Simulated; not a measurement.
# Charge state 0 of BV in C (Fd-3m), part 2 of 2

Aim: the structure, spin and electronic states of BV in C (Fd-3m) with charge 0. The model is a cell of 64 host atoms with 1 site emptied and 1 B put on a site of the host.

Plane-wave PAW DFT, LDA; relaxation and single points of a defect supercell.

So far: The starting structure; Relaxation, LDA.

### 2. Relaxation, LDA (continued)

Level of this step: plane-wave PAW DFT, LDA; relaxation of all atoms of a defect supercell.

Step by step:

```
step  energy less that of the first step (eV)  largest force component (eV/Å)
   1                                   0.0000                          4.0426
   2                                  -3.7124                          1.6691
   3                                  -4.5148                          0.2407
   4                                  -4.5047                          0.3853
   5                                  -4.5276                          0.0320
   6                                  -4.5278                          0.0125
   7                                  -4.5275                          0.0276
   8                                  -4.5278                          0.0061
   9                                  -4.5279                          0.0027
  10                                  -4.5279                          0.0020
  11                                  -4.5279                          0.0015
```

Relaxation steps 4, 7 were tried and not accepted.

The atoms that moved most (Å, from the sites as typed, ahead of the random displacement, the mean shift of all atoms taken out):

| atom | dx | dy | dz | length |
| --- | --- | --- | --- | --- |
| C60 | 0.069 | 0.046 | 0.083 | 0.118 |
| C23 | -0.083 | 0.046 | -0.069 | 0.118 |
| C38 | 0.053 | -0.070 | -0.053 | 0.103 |
| C27 | -0.005 | 0.051 | 0.005 | 0.051 |
| C42 | 0.048 | -0.001 | 0.006 | 0.048 |
| C12 | -0.006 | -0.001 | -0.048 | 0.048 |
| B16 | -0.021 | -0.026 | 0.021 | 0.039 |
| C51 | -0.025 | -0.002 | 0.025 | 0.035 |

The largest force component ends at 0.0015 eV/Å, within the tolerance of 0.01 eV/Å. The energy fell by 4.53 eV, counted from the randomly displaced start.

The atoms nearest to the centre after the run:

```csv
atom,distance (Å)
B16,0.804
C27,1.942
C12,1.942
C42,1.943
C38,2.016
C23,2.022
C60,2.023
C34,2.594
C44,2.595
C28,2.598
C57,2.599
C19,2.617
C58,2.619
C29,2.619
C31,2.620
C6,2.626
```

### 3. Single point on the relaxed structure

The relaxed structure is kept and the sampling changed to a 2×2×2 shifted mesh. This run also reports how far each state near the gap is spread, and the spin density at the nuclei.

The sampling is now a 2×2×2 shifted mesh.

q0_M1.point/input.yaml reads:

```yaml
crystal:
  checkpoint: "../q0_M1.relax_smeared.run"
  host: checkpoint
basis:
  ecutwfc: 420
  xc_grid: 2
hamiltonian:
  xc: lda
kpoints:
  mp_grid: { grid: [2, 2, 2], shift: [0.5, 0.5, 0.5] }
magnetization:
  spin_polarized: true
  initial_magnetization: 1
  spin_locking: { lock_magnetization: hard }
scf:
  occupations: { method: fermi_dirac, width: 0.01 }
  max_iter: 100
output:
  forces: true
  eigenvalues: true
  charged_corrections:
    epsilon: 5.88
    static_epsilon: 5.88
    defect_position: [0.4375, 0.4375, 0.5625]
  eigenstates: { localisation: true }
  populations: true
  efg: {}
  band_densities: [{ bands: [v1, v1] }, { bands: [c1, c1] }]
  write_density: true
  write_potential: true
  volumetric_format: npy
checkpoint:
  write: "../q0_M1.point.run"
  compress: false
  write_wavefunctions: false
  write_every: 100000
```

Started as:

```bash
> dft run input.yaml --threads 4 --pin off --max-ram 9420MiB --backend cpu --events-out ev --progress --plain --runs-dir out
```

Numbers of over 12 decimals in the logs are rounded to 6 here.

Log:

```text
[...]
Warning: the atoms were moved onto the symmetric positions of the space group found under crystal.symmetry.tolerance 1.0e-5 (fractional; [...]
crystal.checkpoint: the structure is that of <dir>, a `relax` run, at its step 11: its result, under lda at a charge of 0 e; 63 atoms read, 2 with a starting moment; this run starts in the magnetic order that was found there; [...]
[...]
Crystal: 63 atoms, lattice volume = 352.414 Å³
Basis set: ecut = 420 eV, 6931 PW (Γ), exchange–correlation on 96×96×96 points (8 copies of the dense FFT grid, shifted against one another)
Bands: 189, of which v1, the nominal top of the filled ones, is band 126 counted from 1 (125 counted from 0)
Symmetry: 2 space group operations
[...]
k-points: 3 of 8 (time reversal used)
[...]
Starting moments: Σ|m| = 1 μB on 2 of 63 sites
[...]
SCF iter   1: F=—  HF=-15231.299301 eV  |F-HF|=—  |Δ(HF+E_count)|=         —  Δρ=7.49e-2 (↑7.43e-2 ↓7.49e-2)  dr2=5.78e1  dr2_m=9.76e-2  M=1.000 μB ∫|m|=1.064 μB  β_m=0.30  ethr=3.10e-3  ⟨swp⟩=6.0  Hψ=4600  notcnv=0  defer=205
[...]
SCF iter  10: F=-15209.797916 eV  HF=-15209.797916 eV  |F-HF|=1.35e-10  |Δ(HF+E_count)|=  2.11e-10  Δρ=5.57e-7 (↑5.57e-7 ↓4.33e-7)  dr2=1.17e-9  dr2_m=5.34e-10  M=1.000 μB ∫|m|=1.114 μB  ethr=6.47e-12  ⟨swp⟩=7.0  Hψ=4734  notcnv=0
SCF 1 converged in 10 iterations: F = -15209.797916 eV  dr2 = 1.17e-9
[...]
SCF converged after 10 iterations
[...]
Magnetization: 1.0000 μB (126.0000 up, 125.0000 down)
Absolute magnetization: 1.1146 μB (∫|ρ↑−ρ↓|, with the PAW one-centre terms)
[...]
Per-site moments (μB) at R_I (Å): [(-0.000168535, 0.629921), (-0.000700961, 0.625417), (-0.000703099, 0.627880), [... 60 left out ...]
Free energy (F): -15209.797916 eV
[...]
Internal energy: -15209.796402 eV  (E = F + TS)
E sigma→0 (E₀):  -15209.797159 eV
Entropy (-TS):   -0.001513 eV (-0.024 meV/atom)
Fermi energy:    14.410265 (↑ 14.434621, ↓ 13.467471) eV
[...]
--- Forces (eV/Å), atoms counted from 1 ---
  atom   1  C      0.05690753    -0.02715006    -0.05690753
  atom   2  C      0.07692621     0.01951521    -0.04223552
  [... 9 atoms left out ...]
  atom  12  C      0.10324883    -0.08109699     0.04227333
  [... 3 atoms left out ...]
  atom  16  B     -0.08821467     0.20027388     0.08821467
  [... 6 atoms left out ...]
  atom  23  C      0.07819768     0.14631100     0.35416846
  [... 3 atoms left out ...]
  atom  27  C      0.18037040    -0.29201258    -0.18037040
  atom  28  C      0.06356913    -0.03407066    -0.15402496
  [... 5 atoms left out ...]
  atom  34  C      0.13451271    -0.16738822    -0.19946708
  [... 3 atoms left out ...]
  atom  38  C     -0.18407583     0.07691480     0.18407583
  [... 3 atoms left out ...]
  atom  42  C     -0.04227333    -0.08109699    -0.10324883
  [... 1 atom left out ...]
  atom  44  C      0.19946708    -0.16738822    -0.13451271
  [... 15 atoms left out ...]
  atom  60  C     -0.35416846     0.14631100    -0.07819768
  [... 3 atoms left out ...]
  max |Σ_I F_I| component: 5.93e-6 eV/Å
--- PAW observables at the nuclei: V_zz in 10²¹ V/m², potentials from the cell's mean, atoms counted from 1 ---
  [... 22 lines on atoms farther from the defect left out ...]
  atom  12  C  V_zz =    -2.386199   η = 0.2282   by run symmetry: allowed
            electrostatic potential = -420.552321 V   contact ρ = 849.775276 e/Å³   contact ρ_s (e/Å³): all electrons +0.019784, valence +0.023159
  [... 6 lines on atoms farther from the defect left out ...]
  atom  16  B  V_zz =    +4.053384   η = 0.0178   by run symmetry: allowed
[...]
atom  23  C  V_zz =    +1.436887   η = 0.1169   by run symmetry: allowed
[...]
atom  27  C  V_zz =    -2.296632   η = 0.2612   by run symmetry: allowed
[...]
atom  28  C  V_zz =    +0.526194   η = 0.3799   by run symmetry: allowed
[...]
atom  34  C  V_zz =    +0.643577   η = 0.2736   by run symmetry: allowed
[...]
atom  38  C  V_zz =    +2.278962   η = 0.0125   by run symmetry: allowed
[...]
atom  42  C  V_zz =    -2.386199   η = 0.2282   by run symmetry: allowed
[...]
atom  44  C  V_zz =    +0.643577   η = 0.2736   by run symmetry: allowed
[...]
atom  60  C  V_zz =    +1.436887   η = 0.1169   by run symmetry: allowed
[...]
--- Band table (eV; the first three rows and the last of 6) ---
[...]
[... further k-points left out ...]
--- Löwdin populations: 63 sites ---
  site symbol       q [e]    m [muB]
     0      C      3.9884    -0.0004
     1      C      3.9893    -0.0010
  [... 9 atoms left out ...]
    11      C      4.0829     0.0050
  [... 3 atoms left out ...]
    15      B      2.9143    -0.0194
  [... 6 atoms left out ...]
    22      C      4.0214     0.3280
  [... 3 atoms left out ...]
    26      C      4.0812     0.0032
    27      C      3.9783    -0.0083
  [... 5 atoms left out ...]
    33      C      3.9779    -0.0042
  [... 3 atoms left out ...]
    37      C      3.9979     0.1795
  [... 3 atoms left out ...]
    41      C      4.0829     0.0050
  [... 1 atom left out ...]
    43      C      3.9779    -0.0042
  [... 15 atoms left out ...]
    59      C      4.0214     0.3280
  [... 3 atoms left out ...]
  spilling = 0.003470 (of n_electrons = 251.000000)
--- Band densities, each state counted as filled ---
  window                                       electrons  max residual (eV)  cut levels
  bands: [v1, v1]                    1.000000 + 1.000000             4.4e-4           0
  bands: [c1, c1]                    1.000000 + 1.000000             3.0e-4           0
```

The job ended after 32 s (4 threads of Arm Neoverse V2, shared host; peak memory 1.5 GiB).

Under LDA at a 2×2×2 shifted mesh the largest force component on this structure is 0.35 eV/Å, so it isn't at rest in these settings.

States next to the filling edge at the first k-point, on the run's own zero (eigenstates.tsv). The participation number counts the atoms that a state is spread over, of 63; bands count from 0.

```
spin  band  energy (eV)  occupation  participation  largest share on  share
down   119       11.266        1.00           55.4               C32   0.03
down   120       11.431        1.00           41.0               C12   0.07
down   121       11.621        1.00           37.5               B16   0.07
down   122       12.033        1.00           22.5               C38   0.12
down   123       12.321        1.00           59.0               B16   0.03
down   124       12.403        1.00           57.1               B16   0.03
down   125       14.493        0.00            5.0               C60   0.42
down   126       14.960        0.00            6.2               C23   0.30
down   127       16.702        0.00            4.5               B16   0.45
down   128       18.355        0.00           55.6               C26   0.03
down   129       18.402        0.00           52.8                C5   0.04
  up   120       11.406        1.00           45.5               C12   0.06
  up   121       11.609        1.00           37.9               B16   0.07
  up   122       11.854        1.00           27.3               C38   0.09
  up   123       12.284        1.00           57.3                C7   0.03
  up   124       12.362        1.00           58.7               B16   0.03
  up   125       13.954        1.00            5.3               C60   0.41
  up   126       14.534        0.00            6.8               C38   0.28
  up   127       16.617        0.00            4.3               B16   0.47
  up   128       18.340        0.00           55.7               C26   0.03
  up   129       18.388        0.00           52.5                C5   0.04
  up   130       18.418        0.00           56.0               C56   0.03
```

Valence electrons by atom (Löwdin), nearest atoms first, with the excess over far atoms of the same element, which can also hold differences between inequivalent host sites (the log counts sites from 0):

```csv
atom,distance from the centre (Å),electrons,excess
B16,0.80,2.914,-
C27,1.94,4.081,0.098
C12,1.94,4.083,0.099
C42,1.94,4.083,0.099
C38,2.02,3.998,0.014
C23,2.02,4.021,0.038
C60,2.02,4.021,0.038
C34,2.59,3.978,-0.006
```

The largest moments in the atoms' spheres: C23 0.14, C60 0.14, C38 0.08, C62 0.01, C21 0.01, C24 0.01 μB.

Isotropic hyperfine couplings from the contact spin densities (Fermi contact term with core polarisation, no dipolar part), the largest:

| atom | isotope | distance from the centre (Å) | contact spin density (e/Å³) | A (MHz) |
| --- | --- | --- | --- | --- |
| C23 | 13C | 2.02 | 0.596 | 99.4 |
| C60 | 13C | 2.02 | 0.596 | 99.4 |
| C38 | 13C | 2.02 | 0.379 | 63.1 |
| C21 | 13C | 4.04 | 0.118 | 19.7 |
| C62 | 13C | 4.04 | 0.118 | 19.7 |
| C22 | 13C | 4.03 | 0.117 | 19.5 |
| C61 | 13C | 4.03 | 0.117 | 19.5 |
| C24 | 13C | 4.40 | 0.107 | 17.8 |
| C63 | 13C | 4.40 | 0.107 | 17.8 |
| C37 | 13C | 4.04 | 0.0897 | 14.9 |

Spin density in the bc plane at fractional x = 0.437, through the centre, with atoms of C within 0.45 Å of it.

Values in e/Å³, 11 rows by 16 columns, each cell a mean:
```
 0.00  0.00  0.00  0.00  0.00  0.00  0.00  0.00  0.00  0.00  0.00  0.00  0.00  0.00  0.00  0.00
 0.00  0.00  0.00  0.00  0.00  0.00  0.00  0.00  0.00  0.00  0.00  0.00  0.00  0.00  0.00  0.00
 0.00  0.00  0.00  0.00  0.01  0.00  0.00  0.00  0.00  0.00  0.00  0.00  0.00  0.00  0.00  0.00
 0.00  0.00  0.00  0.00  0.00  0.00  0.00  0.00  0.00  0.00  0.00  0.00  0.00  0.00  0.00  0.00
 0.00  0.00  0.00  0.00  0.00  0.00 -0.01 -0.01  0.00  0.01  0.01  0.00  0.00  0.00  0.00  0.00
 0.00  0.00  0.00  0.00  0.00  0.00  0.00  0.00  0.02  0.05  0.04  0.01  0.00  0.00  0.00  0.00
 0.00  0.00  0.00  0.00  0.00  0.00  0.00  0.01  0.06  0.18  0.14  0.02  0.00  0.00  0.00  0.00
 0.00  0.00  0.00  0.00  0.00  0.00  0.00  0.01  0.02  0.05  0.02  0.00  0.00  0.00  0.00  0.00
 0.00  0.00  0.00  0.00  0.00  0.00  0.00  0.00  0.00  0.00  0.00  0.00  0.00  0.01  0.01  0.00
 0.00  0.00  0.00  0.00  0.00  0.00  0.00  0.00  0.00  0.00  0.00  0.00  0.01  0.02  0.01  0.00
 0.00  0.00  0.00  0.00  0.00  0.00  0.00  0.00  0.00  0.00  0.00  0.00  0.00  0.00  0.00  0.00
```
Columns run along b (7.1 Å), rows up along c (7.1 Å). Atoms in or near the plane, at fractional coordinates: C at (0.12, 0.37), C at (0.38, 0.12), C at (0.13, 0.87), C at (0.88, 0.12), C at (0.63, 0.88), C at (0.87, 0.62), C at (0.00, 0.00), C at (0.25, 0.25), C at (0.00, 0.50), C at (0.50, 0.00), C at (0.75, 0.25), C at (0.75, 0.75).

Electrostatic potential energy in the bc plane at fractional x = 0.437, through the centre, with atoms of C within 0.45 Å of it. With pseudopotentials it is smooth inside the atoms' cores, unlike the true potential.

Ten even steps from '_' (-28 eV) to '@' (16 eV), each cell a mean:
```
::++**##%%@@@@@@##--::++**##%%@@@@@@##--
**++..--##@@@@@@@@##**++::--##@@@@@@%%##
%%==__..**%%@@@@@@@@%%++__::**%%%%@@@@@@
@@##==++++++##@@@@@@@@##++++++==##%%@@@@
@@@@%%##--..++%%@@@@@@@@%%**..__==%%@@@@
@@@@@@%%++--****##@@@@@@@@##--..++**##%%
@@@@@@@@%%##++::==##@@@@@@@@##**++..--##
%%%%@@@@@@%%++..--##@@@@@@@@@@%%==__::**
==##@@@@@@@@##++**%%@@@@@@@@@@@@##==++++
__==%%@@@@@@@@%%@@@@@@@@@@@@@@@@@@%%**..
::++**##%%@@@@@@@@@@@@@@%%%%@@@@@@@@##--
**++::--##@@@@@@@@@@@@##++++%%@@@@@@%%##
%%==__::**%%@@@@@@@@@@**----**%%%%@@@@@@
@@##==++++==**@@@@@@@@%%++++====##%%@@@@
@@@@%%**..__==%%@@@@@@@@%%**..__==%%@@@@
@@@@@@##--..++**##%%@@@@@@##--::++**##%%
@@@@@@%%##**++::--##@@@@@@%%####++::--##
%%%%@@@@@@%%==__::**%%%%@@@@@@%%++__::**
==##%%@@@@@@##==++++==##%%@@@@@@##==++++
__==%%@@@@@@@@%%**..__==%%@@@@@@@@%%**..
```
Columns run along b (7.1 Å; values clipped at the 3rd and 97th percentile), rows up along c (7.1 Å). Atoms in or near the plane, at fractional coordinates: C at (0.12, 0.37), C at (0.38, 0.12), C at (0.13, 0.87), C at (0.88, 0.12), C at (0.63, 0.88), C at (0.87, 0.62), C at (0.00, 0.00), C at (0.25, 0.25), C at (0.00, 0.50), C at (0.50, 0.00), C at (0.75, 0.25), C at (0.75, 0.75).

Valence density in the bc plane at fractional x = 0.437, through the centre, with atoms of C within 0.45 Å of it. It is the smooth field of the valence electrons, not physical close to the nuclei.

Ten even steps from '0' (0.1 e/Å³) to '9' (1.6 e/Å³), each cell a mean:
```
99631001259963100125
68963100125886310012
36896210012589631001
13688531001369963100
01358863100126986310
00125985210012599631
10012575210001269963
31001243110000136896
63100111100000013699
86310000000000001369
99631000000121100135
68863100001244310013
36886310001368631001
13699631000259963100
01369963100136996310
00125996310013688631
10012589631001358863
31001268963100126896
63100136996310013699
86310013698631001369
```
Columns run along b (7.1 Å), rows up along c (7.1 Å). Atoms in or near the plane, at fractional coordinates: C at (0.12, 0.37), C at (0.38, 0.12), C at (0.13, 0.87), C at (0.88, 0.12), C at (0.63, 0.88), C at (0.87, 0.62), C at (0.00, 0.00), C at (0.25, 0.25), C at (0.00, 0.50), C at (0.50, 0.00), C at (0.75, 0.25), C at (0.75, 0.75).

From the caveats of place-levels on the LDA run of this state at a 2×2×2 shifted mesh, each cut to its opening words:

- charge 0 (1 μB): it set out from the moments of a save, which an earlier run chose
- charge 0 (1 μB): its moments are held at its close (magnetization.spin_locking), by a field of 0.013 eV a Bohr magneton, and its energy and levels are of the state that this [...]

### 4. Results

```json
{
  "charge": "0",
  "total moment": "1.00 μB, locked in the input",
  "energy gained in the first finished relaxation of this state as set up": "4.53 eV, from the randomly displaced start",
  "largest displacement from the ideal sites": "0.12 Å",
  "atoms nearest to the centre": "B 0.80, C 1.94, C 1.94, C 1.94, C 2.02, C 2.02, C 2.02 Å",
  "states at the filling edge": "filled in part"
}
```

At charge 0 the cell relaxes by 4.53 eV from its start (a figure that depends in part on that start) in its first finished relaxation; after the last one (LDA) atoms stand up to 0.12 Å from the ideal sites. place-levels (LDA) holds charge 0 at 1 μB, and puts (0/−1) at 1.69 eV above the valence top, with a gap of 4.17 eV. The energy fell by 4.528 eV from the randomly displaced start; against the sites as typed, C60 ends farthest off, by 0.12 Å, once the mean shift is taken out. Under LDA at a 2×2×2 shifted mesh, some levels at the filling edge are filled in part, under a smearing of 0.01 eV. Limits: the images are only 7.1 Å apart; LDA makes the gap too small and tends to spread out bound carriers; force components of up to 0.35 eV/Å remain in a run at the final settings.

[Logs are printed without paths, hosts, clocks, repeated set-up lines and the standing remarks that a program may print on its own settings, such as how far it seeks lower states.]

[Hosts, paths, dates, database ids (printed as entryN), source tags and the programs' standing remarks are cut or masked in the printed files.]

[A defect's name tells the site on which it was built; relaxed atoms can leave that site.]

[For some hosts the program warned that the k-mesh of the response run may be too coarse for force constants and the static dielectric constant; such warnings are not shown here.]
